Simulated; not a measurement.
# How GaP absorbs and reflects light, part 2 of 2

Wanted: where GaP starts to absorb, how strongly, and its refractive index.

DFT, PBE, plane-wave PAW, default files, scalar-relativistic, independent-particle optical response without local fields.

So far, electronic dielectric constant ε∞, mean over x, y and z (by symmetry where fewer were run): step 3 (spectrum) 10.9. Also gap on the path (eV): step 2 (ground state and bands) 1.59.

## (4) Static response with local fields

A static field by perturbation theory: the induced potential is included, and the Born charges come with it.

This step: DFT, PBE, plane-wave PAW, default files, scalar-relativistic, static field response by perturbation theory with local fields.

The input, input.yaml:

```yaml
crystal:
  lattice:
    - [0.0, 2.72525, 2.72525]
    - [2.72525, 0.0, 2.72525]
    - [2.72525, 2.72525, 0.0]
  atoms:
    - { symbol: Ga, position: [0.0, 0.0, 0.0] }
    - { symbol: P, position: [0.75, 0.75, 0.75] }
kpoints:
  mp_grid: { grid: [7, 7, 7] }
scf:
  occupations: { method: fixed }
hamiltonian:
  xc: pbe
  pseudopotentials: { kind: paw }
dielectric: {}
```

The run is started by

```bash
dft run input.yaml --threads 4 --pin off --max-ram 8192MiB --backend cpu --events-out ev --progress --plain --runs-dir out
```

Numbers of over 12 decimals in the logs are rounded to 6 here.

What it wrote:

```text
[...]
Crystal: 2 atoms, lattice volume = 40.481 Å³
Basis set: ecut = 420 eV, 749 PW (Γ), exchange–correlation on 54×54×54 points (8 copies of the dense FFT grid, shifted against one another)
Bands: 13, of which v1, the nominal top of the filled ones, is band 9 counted from 1 (8 counted from 0)
Symmetry: 24 space group operations
k-points: 64 of 343 (irreducible under 4 space group operations, time reversal used)
[...]
SCF iter   1: F=—  HF=-4539.545188 eV  |F-HF|=—  |Δ(HF+E_count)|=         —  Δρ=1.51e-3  dr2=1.18e-3  ethr=1.77e-3  ⟨swp⟩=5.0  Hψ=4394  notcnv=0  defer=118
[...]
SCF iter   8: F=-4539.544218 eV  HF=-4539.544218 eV  |F-HF|=5.82e-11  |Δ(HF+E_count)|=  2.29e-10  Δρ=5.09e-7  dr2=5.31e-11  ethr=1.00e-12  ⟨swp⟩=5.5  Hψ=4723  notcnv=0
SCF 1 converged in 8 iterations: F = -4539.544218 eV  dr2 = 5.31e-11
[...]
DFPT response loops at Γ: preconditioner auto → none (the input reference at scf.mixing.eps_inf says where Resta's filter doesn't serve); β = 0.50; Broyden in place of MSR1
── the response to a field inside a basis, on 10×10×10 k-points: an SCF that follows is theirs, and a resumed run solves both again ──
Bands: 10, of which v1, the nominal top of the filled ones, is band 9 counted from 1 (8 counted from 0)
k-points: 110
[...]
Eigensolver: Dense (110 Hₖ)
SCF iter   1: F=—  HF=-4539.548947 eV  |F-HF|=—  |Δ(HF+E_count)|=         —  Δρ=2.24e-4  dr2=2.54e-5  ethr=1.00e-1
[...]
SCF iter   4: F=-4539.548941 eV  HF=-4539.548941 eV  |F-HF|=3.65e-9  |Δ(HF+E_count)|=   9.98e-8  Δρ=3.83e-6  dr2=3.86e-9  ethr=1.52e-9
SCF 1 converged in 4 iterations: F = -4539.548941 eV  dr2 = 3.86e-9
[...]
SCF converged after 8 iterations
Free energy (F): -4539.544218 eV
[...]
Internal energy: -4539.544218 eV  (E = F + TS)
E sigma→0 (E₀):  -4539.544218 eV
Fermi energy:    7.087827 eV
[...]
--- Band table (eV; the first three rows and the last of 64) ---
  k-point 0: bands = [... 5 lower, -5.4049, 7.0878, 7.0878, 7.0878, 8.9157, 10.9716, 10.9716, 10.9716]
  k-point 1: bands = [... 5 lower, -5.1414, 5.1360, 6.7992, 6.7992, 9.5384, 11.4059, 11.4059, 11.7779]
  k-point 2: bands = [... 5 lower, -4.4115, 2.6147, 6.3116, 6.3116, 9.1263, 11.8835, 11.8835, 14.0040]
  k-point 63: bands = [... 5 lower, -3.1112, 1.1858, 3.3011, 5.5556, 10.0000, 13.0897, 13.5183, 13.9834]
--- Dielectric response (ions clamped): 3 representative field directions + reference, inside a basis on a mesh of 1000 k-points (Σ response iterations 15) ---
  ε∞ (high-frequency dielectric tensor):
       10.372931     0.000000     0.000000
        0.000000    10.372931     0.000000
        0.000000     0.000000    10.372931
  Born effective charges Z* (e; rows j = field, columns β = displacement):
    site 0:
         2.14770    0.00000   -0.00000
         0.00000    2.14770    0.00000
        -0.00000    0.00000    2.14770
    site 1:
        -2.14770   -0.00000    0.00000
        -0.00000   -2.14770   -0.00000
         0.00000   -0.00000   -2.14770
  Z* charge neutrality: 1.890e-4 e pre-enforcement
  solved inside a basis spanned on kpoints, on 10×10×10 k-points transformed towards the longest dipole: ε∞ is read to err by 2.8e-2, Z* by 1.4e-2 e (field_mesh: kpoints solves on kpoints); Z* is corrected for what the basis lacks
```

Elapsed: 10 s, on 4 threads of Arm Neoverse V1, shared host; peak memory 0.51 GiB; 38 s of CPU time.

Read-outs, printed or worked out from the files:

```
electronic dielectric constant ε∞, mean over x, y and z (by symmetry where fewer were run) : 10.37
```

ε∞ with local fields:

```
10.37  0.00  0.00
 0.00 10.37  0.00
 0.00  0.00 10.37
```

Diagonal elements. Born, by row:

```csv
atom,Z*xx (e),Z*yy (e),Z*zz (e)
Ga1,2.148,2.148,2.148
P2,-2.148,-2.148,-2.148
```

Mean Born charges are Ga +2.15 and P -2.15, against formal valences of +3 and -3. They fall short of the ionic values, as in covalent bonds.

## (5) What came out

| Item | Value |
| --- | --- |
| gap on the path | 1.59 eV |
| least direct gap on the path | 1.83 eV |
| electronic dielectric constant ε∞, mean over x, y and z (by symmetry where fewer were run) (independent particles) | 10.9 |
| absorption onset, first axis (α over 10⁴ cm⁻¹, or the direct gap if that lies higher) | 1.90 eV |
| main peak of Im epsilon, first axis | 4.48 eV |
| centre of weight of the strongest loss peak in the window, first axis | 16.0 eV |
| photocurrent from vertical transitions in a film 500 nm thick on a perfect mirror (two passes), AM1.5G, no front reflection, all carriers collected | 16.8 mA/cm² |
| electronic dielectric constant ε∞, mean over x, y and z (by symmetry where fewer were run) (static response with local fields) | 10.4 |

**Reading.** At this level (PBE, independent particles) GaP has ε∞ = 10.9 (10.4 with local fields) and n = 3.36 at 1550 nm; absorption sets in near 1.9 eV, and Im ε peaks at 4.5 eV. The gap is indirect (1.59 eV), so absorption without phonons can begin only at the direct gap of 1.83 eV. The absorption coefficient passes 10⁴ cm⁻¹ at 1.90 eV, inside the visible range. The strongest loss structure up to 22 eV has its centre of weight at 16.0 eV; a free-electron gas of the 9.0 electrons in the f-sum would put its plasmon at 17.5 eV. Distinct maxima of Im ε, read by a parabola through the highest points, lie at 3.04 eV (13) and 4.48 eV (34). The f-sum over the summed bands holds 9.0 of the cell's 18 electrons outside the frozen cores, 10 of which lie in bands more than 12 eV below the Fermi level, whose transitions come at higher energies. Up to 22 eV the strength has a mean oscillator energy of 5.1 eV, close to the main peak. Through 1 µm of it, D65 light comes out orange, dark (x = 0.609, y = 0.388; 3 % transmitted). A larger true gap would move the edge to shorter wavelengths and change the colour. With local fields and the functional's kernel the static response is 10.4 against 10.9 for independent particles (-5 %). In the base spectrum excitons and phonon-assisted transitions are missing, and so are local fields; PBE gaps are as a rule too small, which pulls the onset down and ε∞ up. In the base run ε includes the program's bounded estimate of what the bands above those summed add.

[Logs are printed without paths, hosts, clocks, repeated set-up lines and the standing remarks that a program may print on its own settings, such as how far it seeks lower states.]

[Hosts, paths, dates, database ids (printed as entryN), source tags and the programs' standing remarks are cut or masked in the printed files.]
